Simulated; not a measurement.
**Collinear magnetic orders of GdP**

Aim: find out whether GdP carries moments, and which collinear order costs least.

Main program and level: unnamed code; PBEsol with U = 6 eV on Gd f; plane-wave spin-polarised DFT, collinear, default PAW files, self-consistent single point.

## Step 1: The starting structure

It takes space group Fm-3m (No. 225, cubic). Conventional cell: a = 5.740 Å, b = 5.740 Å, c = 5.740 Å, α = 90.00°, β = 90.00°, γ = 90.00°. Nearest to Gd lie 6 P at 2.87 Å. Nearest to P lie 6 Gd at 2.87 Å. Farther neighbours are not listed.

## Step 2: Order 1, typed as ferro +

The density is converged from the given moments; the state reached depends on that start.

All moments start parallel, the simplest order.

Input file input.yaml:

```yaml
crystal:
  lattice:
    - [0.0, 2.8699375197, 2.8699375197]
    - [2.8699375197, 0.0, 2.8699375197]
    - [2.8699375197, 2.8699375197, 0.0]
  atoms:
    - { symbol: Gd, position: [0.0, 0.0, 0.0], spin: 7.0 }
    - { symbol: P, position: [0.5, 0.5, 0.5] }
magnetization:
  spin_polarized: true
kpoints:
  mp_grid: { grid: [12, 12, 12] }
hamiltonian:
  xc: pbesol
  hubbard:
    sites: [{ species: Gd, l: f, u_eff: 6.0 }]
    projectors: ortho-atomic
scf:
  occupations: { method: fermi_dirac, width: 0.1 }
  lower_state_search: "off"
checkpoint:
  write: ground.run
  compress: false
  write_wavefunctions: false
  write_every: 100000
output:
  write_density: true
  write_potential: true
  elf: true
  volumetric_format: npy
```

The run is started by

```
$ dft run input.yaml --threads 4 --pin off --max-ram 8192MiB --backend cpu --events-out ev --progress --plain --runs-dir out
```

Numbers of over 12 decimals in the logs are rounded to 6 here.

The program printed:

```text
Engine: dft, aarch64-unknown-linux-gnu
Pseudopotentials: kind: paw
Pseudopotential: Gd, paw, valence charge 18, recommended cutoff 420 eV (normal), Gd.paw
Pseudopotential: P, paw, valence charge 5, recommended cutoff 420 eV (normal), P.paw
Functional definition: PBEsol
  exchange = pbesol_x
  correlation = pbesol_c
Crystal: 2 atoms, lattice volume = 47.277 Å³
Basis set: ecut = 420 eV, 941 PW (Γ)
Bands: 19, of which v1, the nominal top of the filled ones, is band 12 counted from 1 (11 counted from 0)
Symmetry: 48 space group operations
Space group: Fm-3m (ITA 225), of the structure as read, at distance tolerance 3.6e-5 Å
Magnetic group: BNS 225.116 (UNI 1618), of the structure as read, at distance tolerance 3.6e-5 Å
k-points: 72 of 1728
Non-local potential: Gd, projectors of the file, l = 0: 3, l = 1: 2, l = 2: 2, l = 3: 3
Non-local potential: P, projectors of the file, l = 0: 2, l = 1: 2, l = 2: 2
PAW form: soft (Blöchl's): semilocal exchange-correlation on the pseudo side does not see the compensation charge
PAW frozen core: Gd, regenerated for the run's functional, and the local potential with it (the file was generated under x = pbe(κ = 0.804, μ = 0.219515), c = pbe(β = 0.066725))
PAW frozen core: P, regenerated for the run's functional, and the local potential with it (the file was generated under x = pbe(κ = 0.804, μ = 0.219515), c = pbe(β = 0.066725))
PAW one-centre angular grid: Gd, 590 points (default); XC on 64 Gauss nodes
PAW one-centre angular grid: P, 110 points (default); XC on 64 Gauss nodes
Initial density: superposition of atomic densities (chi_scale 0.1, normalization cell, long waves kept (reshape's long-wave potential 0.00 eV rms))
Starting moments: Σ|m| = 7 μB on 1 of 2 sites
Initial wavefunctions: pseudopotential atomic-orbital guess
Functional: x = pbesol(κ = 0.804, μ = 0.123457), c = pbesol(β = 0.046)
SCF iter   1: F=—  HF=-9968.154704 eV  |F-HF|=—  |Δ(HF+E_count)|=         —  Δρ=2.47e-1 (↑2.01e-1 ↓2.47e-1)  dr2=1.09e0  dr2_m=2.17e1  M=7.058 μB ∫|m|=7.394 μB  β_m=1.00  ethr=3.10e-3  ⟨swp⟩=5.9  Hψ=13383  notcnv=0
preconditioner: auto → Kerker (q_TF=auto, 2.420 Å⁻¹)  [metal: Δε(μ)=0.099 eV  Ē_g=12.930 eV  σ=0.100 eV  W_gap=0.23  n_scr=14 (ndim 8)  ℏωp=24.7 eV  f_vac=0.000  D(μ)=0.28/eV (n_scr^D=0)]
spin=Collinear: Kerker preconditioning applied to the charge; magnetization (m = ρ↑ − ρ↓) channel mixes plain (no charge-response kernel on spin).
SCF iter   2: F=—  HF=-9964.672770 eV  |F-HF|=—  |Δ(HF+E_count)|=    3.48e0  Δρ=3.15e-2 (↑1.18e-2 ↓3.15e-2)  dr2=4.25e-1  dr2_m=1.26e-1  M=7.006 μB ∫|m|=7.295 μB  β_m=1.00  ethr=3.10e-3  ⟨swp⟩=2.4  Hψ=6688  notcnv=0  defer=167
SCF iter   3: F=—  HF=-9967.571784 eV  |F-HF|=—  |Δ(HF+E_count)|=    2.90e0  Δρ=4.93e-3 (↑4.76e-3 ↓4.93e-3)  dr2=3.01e-2  dr2_m=4.59e-4  M=7.004 μB ∫|m|=7.246 μB  β_m=0.30  ethr=1.85e-3  ⟨swp⟩=2.3  Hψ=5490  notcnv=0  defer=167
SCF iter   4: F=—  HF=-9969.444537 eV  |F-HF|=—  |Δ(HF+E_count)|=    1.87e0  Δρ=2.62e-3 (↑2.62e-3 ↓2.53e-3)  dr2=2.73e-3  dr2_m=1.78e-3  M=7.004 μB ∫|m|=7.240 μB  β_m=1.00  ethr=1.31e-4  ⟨swp⟩=2.8  Hψ=6424  notcnv=0  defer=166
SCF iter   5: F=—  HF=-9970.275168 eV  |F-HF|=—  |Δ(HF+E_count)|=   8.31e-1  Δρ=1.99e-3 (↑1.99e-3 ↓1.84e-3)  dr2=2.15e-3  dr2_m=3.76e-4  M=7.005 μB ∫|m|=7.229 μB  β_m=1.00  ethr=1.19e-5  ⟨swp⟩=2.3  Hψ=5025  notcnv=0  defer=167
SCF iter   6: F=—  HF=-9970.674668 eV  |F-HF|=—  |Δ(HF+E_count)|=   4.00e-1  Δρ=1.03e-3 (↑8.24e-4 ↓1.03e-3)  dr2=3.77e-4  dr2_m=1.74e-4  M=7.005 μB ∫|m|=7.224 μB  β_m=0.30  ethr=9.37e-6  ⟨swp⟩=2.2  Hψ=4909  notcnv=0  defer=164
Mixer restart at iter 6: flushing history
spin-set hold released at iteration 6 (site moments contracting): the magnetisation degrees of freedom join the quasi-Newton model from the next iteration; the mixer history was flushed
SCF iter   7: F=—  HF=-9970.866187 eV  |F-HF|=—  |Δ(HF+E_count)|=   1.92e-1  Δρ=1.37e-3 (↑7.06e-4 ↓1.37e-3)  dr2=5.68e-4  dr2_m=2.67e-4  M=7.005 μB ∫|m|=7.223 μB  β_m=0.65  ethr=1.64e-6  ⟨swp⟩=2.1  Hψ=5059  notcnv=0  defer=154
SCF iter   8: F=—  HF=-9971.057347 eV  |F-HF|=—  |Δ(HF+E_count)|=   1.91e-1  Δρ=1.53e-3 (↑1.53e-3 ↓3.83e-4)  dr2=4.95e-4  dr2_m=3.91e-4  M=7.005 μB ∫|m|=7.218 μB  β_m=0.59  ethr=1.64e-6  ⟨swp⟩=3.6  Hψ=6462  notcnv=0  defer=154
SCF iter   9: F=—  HF=-9971.056849 eV  |F-HF|=—  |Δ(HF+E_count)|=   4.98e-4  Δρ=3.98e-4 (↑3.98e-4 ↓3.44e-4)  dr2=1.63e-6  dr2_m=5.94e-5  M=7.005 μB ∫|m|=7.219 μB  β_m=0.72  ethr=1.64e-6  ⟨swp⟩=2.1  Hψ=5000  notcnv=0  defer=145
SCF iter  10: F=—  HF=-9971.056915 eV  |F-HF|=—  |Δ(HF+E_count)|=   6.62e-5  Δρ=1.80e-4 (↑1.80e-4 ↓8.55e-5)  dr2=3.70e-6  dr2_m=7.31e-6  M=7.005 μB ∫|m|=7.220 μB  β_m=0.86  ethr=7.07e-9  ⟨swp⟩=2.6  Hψ=4590  notcnv=0  defer=144
SCF iter  11: F=—  HF=-9971.056919 eV  |F-HF|=—  |Δ(HF+E_count)|=   4.62e-6  Δρ=1.44e-5 (↑1.44e-5 ↓8.01e-6)  dr2=1.36e-7  dr2_m=2.40e-8  M=7.005 μB ∫|m|=7.220 μB  β_m=0.93  ethr=7.07e-9  ⟨swp⟩=2.0  Hψ=4265  notcnv=0  defer=144
SCF iter  12: F=-9971.056919 eV  HF=-9971.056919 eV  |F-HF|=1.51e-9  |Δ(HF+E_count)|=   4.69e-9  Δρ=2.09e-6 (↑1.71e-6 ↓2.09e-6)  dr2=2.78e-9  dr2_m=7.40e-10  M=7.005 μB ∫|m|=7.220 μB  ethr=4.35e-10  ⟨swp⟩=7.9  Hψ=11096  notcnv=0
SCF 1 converged in 12 iterations: F = -9971.056919 eV  dr2 = 2.78e-9
  greatest PAW one-centre occupation: 0.998 electrons in one spin orbital (limit 2), on the Gd atom at site 0 (counted from 0), in its partial waves of l = 0
SCF converged after 12 iterations
Magnetization: 7.0055 μB (15.0027 up, 7.9973 down)
Absolute magnetization: 7.2201 μB (∫|ρ↑−ρ↓|, with the PAW one-centre terms)
Spin contamination: 0.0264 ħ² per cell (⟨S²⟩ above its minimum at these occupations)
Per-site moments (μB) at R_I (Å): [(7.009392, 1.183849), (-0.100446, 1.183849)]
Free energy (F): -9971.056919 eV
Harris-Foulkes:  -9971.056919 eV  (|F-HF|=1.51e-9)
Internal energy: -9971.048728 eV  (E = F + TS)
E sigma→0 (E₀):  -9971.052824 eV
Entropy (-TS):   -0.008191 eV (-4.096 meV/atom)
Fermi energy:    10.890386 eV
--- Per-component energies (eV) ---
  E_band       = -45.255954
  E_kinetic    = 475.345346
  E_local      = -2249.259141  (includes V_loc(G=0)·N_el)
  E_nonlocal   = 321.459830
  E_hartree    = 927.061221
  E_xc         = -294.427606
  E_vxc        = -315.344850  (∫ρ·V_xc dr)
  E_hubbard    = 0.116529  (on-site DFT+U / exact-exchange correction)
  E_vhub       = -20.835792  (the Hubbard potential's part of the band-sum identity)
  E_paw        = -6898.899148  (= ΣΔE_a)
  E_vpaw       = -110.744900  (= ΣTr[D̂ρ^β])
  E_aug_tail   = 0.000003  (compensation charges beyond the density's cutoff)
  E_ewald      = -2253.153029
  E_core_change = 0.707267  (= ΣΔE_core)
  E_smearing   = -0.008191  (= −TS)
  E_closure    = 0.000000  (closes the sum)
  Σ components = -9971.056919   (vs F -9971.056919, Δ=0.00e0)
--- Band table (eV; the first three rows and the last of 144) ---
  k-point 0 ↑: bands = [... 8 lower, 3.2904, 3.3635, 3.3635, 3.3635, 11.5331, 11.5331, 11.5331, 12.0721, ... 3 higher]
  k-point 1 ↑: bands = [... 8 lower, 3.2929, 3.3598, 3.3598, 3.3636, 10.7718, 10.9899, 10.9899, 12.2540, ... 3 higher]
  k-point 2 ↑: bands = [... 8 lower, 3.3004, 3.3503, 3.3503, 3.3640, 9.6532, 10.2472, 10.2472, 12.6067, ... 3 higher]
  k-point 71 ↓: bands = [... 8 lower, 13.7018, 13.7018, 14.5126, 14.5163, 14.5163, 14.5890, 14.5993, 15.0009, ... 3 higher]
Occupation matrices written to <dir>
```

Elapsed: 3.9 s, on 4 threads of Arm Neoverse V1, shared host; peak memory 0.43 GiB.

Site moment by atom:

| atom | site moment (μB) |
| --- | --- |
| Gd1 | 7.01 |
| P2 | -0.10 |

The run ends ferromagnetic, with moments up to 7.01 μB.

Spin density in the ac plane of the conventional cell at fractional y = 0.000, with atoms of Gd and P within 0.2 Å of it.

Values in e/Å³, 16 rows by 16 columns, each cell a mean:
```
10  4  0  0  0  0  0  0  0  0  0  0  0  0  2  7
 2  1  0  0  0  0  0  0  0  0  0  0  0  0  0  2
 0  0  0  0  0  0  0  0  0  0  0  0  0  0  0  0
 0  0  0  0  0  0  0  0  0  0  0  0  0  0  0  0
 0  0  0  0  0  0  0  0  0  0  0  0  0  0  0  0
 0  0  0  0  0  0  0  0  1  0  0  0  0  0  0  0
 0  0  0  0  0  0  1  4  5  2  0  0  0  0  0  0
 0  0  0  0  0  0  2 10 13  5  1  0  0  0  0  0
 0  0  0  0  0  0  2  7 10  4  0  0  0  0  0  0
 0  0  0  0  0  0  0  2  2  1  0  0  0  0  0  0
 0  0  0  0  0  0  0  0  0  0  0  0  0  0  0  0
 0  0  0  0  0  0  0  0  0  0  0  0  0  0  0  0
 0  0  0  0  0  0  0  0  0  0  0  0  0  0  0  0
 1  0  0  0  0  0  0  0  0  0  0  0  0  0  0  0
 5  2  0  0  0  0  0  0  0  0  0  0  0  0  1  4
13  5  1  0  0  0  0  0  0  0  0  0  0  0  2 10
```
Columns run along a (5.7 Å), rows up along c (5.7 Å), edges of the conventional cell, whose origin can differ from the input's. Atoms in or near the plane, at fractional coordinates: Gd at (0.00, 0.00), Gd at (0.50, 0.50), P at (0.50, 0.00), P at (0.00, 0.50).

Valence density in the ac plane of the conventional cell at fractional y = 0.000, with atoms of Gd and P within 0.2 Å of it. It is the smooth field of the valence electrons, not physical close to the nuclei.

Values in e/Å³, 16 rows by 16 columns, each cell a mean:
```
11  6  2  0  0  0  1  0  0  1  1  0  0  1  4  9
 4  2  1  0  0  0  1  1  1  1  0  0  0  0  1  4
 1  1  0  0  0  0  0  0  0  0  0  0  0  0  0  1
 0  0  0  0  0  0  0  0  0  0  0  0  0  0  0  0
 0  0  0  0  0  0  0  0  0  0  0  0  0  0  0  0
 1  1  0  0  0  0  1  2  2  1  0  0  0  0  0  1
 1  1  1  0  0  1  2  6  7  4  1  0  0  0  1  1
 0  1  1  0  0  1  4 11 12  7  2  0  0  0  1  0
 0  1  1  0  0  1  4  9 11  6  2  0  0  0  1  0
 1  1  0  0  0  0  1  4  4  2  1  0  0  0  1  1
 0  0  0  0  0  0  0  1  1  1  0  0  0  0  0  0
 0  0  0  0  0  0  0  0  0  0  0  0  0  0  0  0
 0  0  0  0  0  0  0  0  0  0  0  0  0  0  0  0
 2  1  0  0  0  0  0  1  1  1  0  0  0  0  1  2
 7  4  1  0  0  0  1  1  1  1  1  0  0  1  2  6
12  7  2  0  0  0  1  0  0  1  1  0  0  1  4 11
```
Columns run along a (5.7 Å), rows up along c (5.7 Å), edges of the conventional cell, whose origin can differ from the input's. Atoms in or near the plane, at fractional coordinates: Gd at (0.00, 0.00), Gd at (0.50, 0.50), P at (0.50, 0.00), P at (0.00, 0.50).

ELF in the ac plane of the conventional cell at fractional y = 0.000, with atoms of Gd and P within 0.2 Å of it. It is the smooth field of the valence electrons, not physical close to the nuclei.

Values, 16 rows by 16 columns, each cell a mean:
```
0.59 0.81 0.67 0.27 0.43 0.78 0.68 0.21 0.09 0.47 0.81 0.64 0.26 0.47 0.79 0.68
0.81 0.74 0.45 0.16 0.40 0.75 0.81 0.68 0.64 0.78 0.81 0.60 0.21 0.28 0.63 0.79
0.51 0.37 0.16 0.10 0.32 0.62 0.75 0.78 0.79 0.77 0.70 0.47 0.16 0.11 0.28 0.47
0.27 0.23 0.19 0.16 0.21 0.32 0.40 0.43 0.44 0.42 0.36 0.25 0.16 0.16 0.21 0.26
0.65 0.63 0.55 0.37 0.16 0.10 0.16 0.27 0.30 0.22 0.13 0.11 0.25 0.47 0.60 0.64
0.79 0.81 0.77 0.55 0.19 0.16 0.45 0.67 0.71 0.57 0.29 0.13 0.36 0.70 0.81 0.81
0.35 0.63 0.81 0.63 0.23 0.37 0.74 0.81 0.77 0.79 0.57 0.22 0.42 0.77 0.78 0.47
0.03 0.35 0.79 0.65 0.27 0.51 0.81 0.59 0.37 0.77 0.71 0.30 0.44 0.79 0.64 0.09
0.09 0.47 0.81 0.64 0.26 0.47 0.79 0.68 0.59 0.81 0.67 0.27 0.43 0.78 0.68 0.21
0.64 0.78 0.81 0.60 0.21 0.28 0.63 0.79 0.81 0.74 0.45 0.16 0.40 0.75 0.81 0.68
0.79 0.77 0.70 0.47 0.16 0.11 0.28 0.47 0.51 0.37 0.16 0.10 0.32 0.62 0.75 0.78
0.44 0.42 0.36 0.25 0.16 0.16 0.21 0.26 0.27 0.23 0.19 0.16 0.21 0.32 0.40 0.43
0.30 0.22 0.13 0.11 0.25 0.47 0.60 0.64 0.65 0.63 0.55 0.37 0.16 0.10 0.16 0.27
0.71 0.57 0.29 0.13 0.36 0.70 0.81 0.81 0.79 0.81 0.77 0.55 0.19 0.16 0.45 0.67
0.77 0.79 0.57 0.22 0.42 0.77 0.78 0.47 0.35 0.63 0.81 0.63 0.23 0.37 0.74 0.81
0.37 0.77 0.71 0.30 0.44 0.79 0.64 0.09 0.03 0.35 0.79 0.65 0.27 0.51 0.81 0.59
```
Columns run along a (5.7 Å), rows up along c (5.7 Å), edges of the conventional cell, whose origin can differ from the input's. Atoms in or near the plane, at fractional coordinates: Gd at (0.00, 0.00), Gd at (0.50, 0.50), P at (0.50, 0.00), P at (0.00, 0.50).

[end of part 1 of 2]

[Logs and program files are shortened in this print: banners, set-up blocks, solver, clock and traceback lines can be left out without a mark of their own.]

[Logs are printed without paths, hosts, clocks, repeated set-up lines and the standing remarks that a program may print on its own settings, such as how far it seeks lower states.]

[Hosts, paths, dates, database ids (printed as entryN), source tags and the programs' standing remarks are cut or masked in the printed files.]

[Where a cell is said to come from a database of computed structures, the database is the Materials Project.]
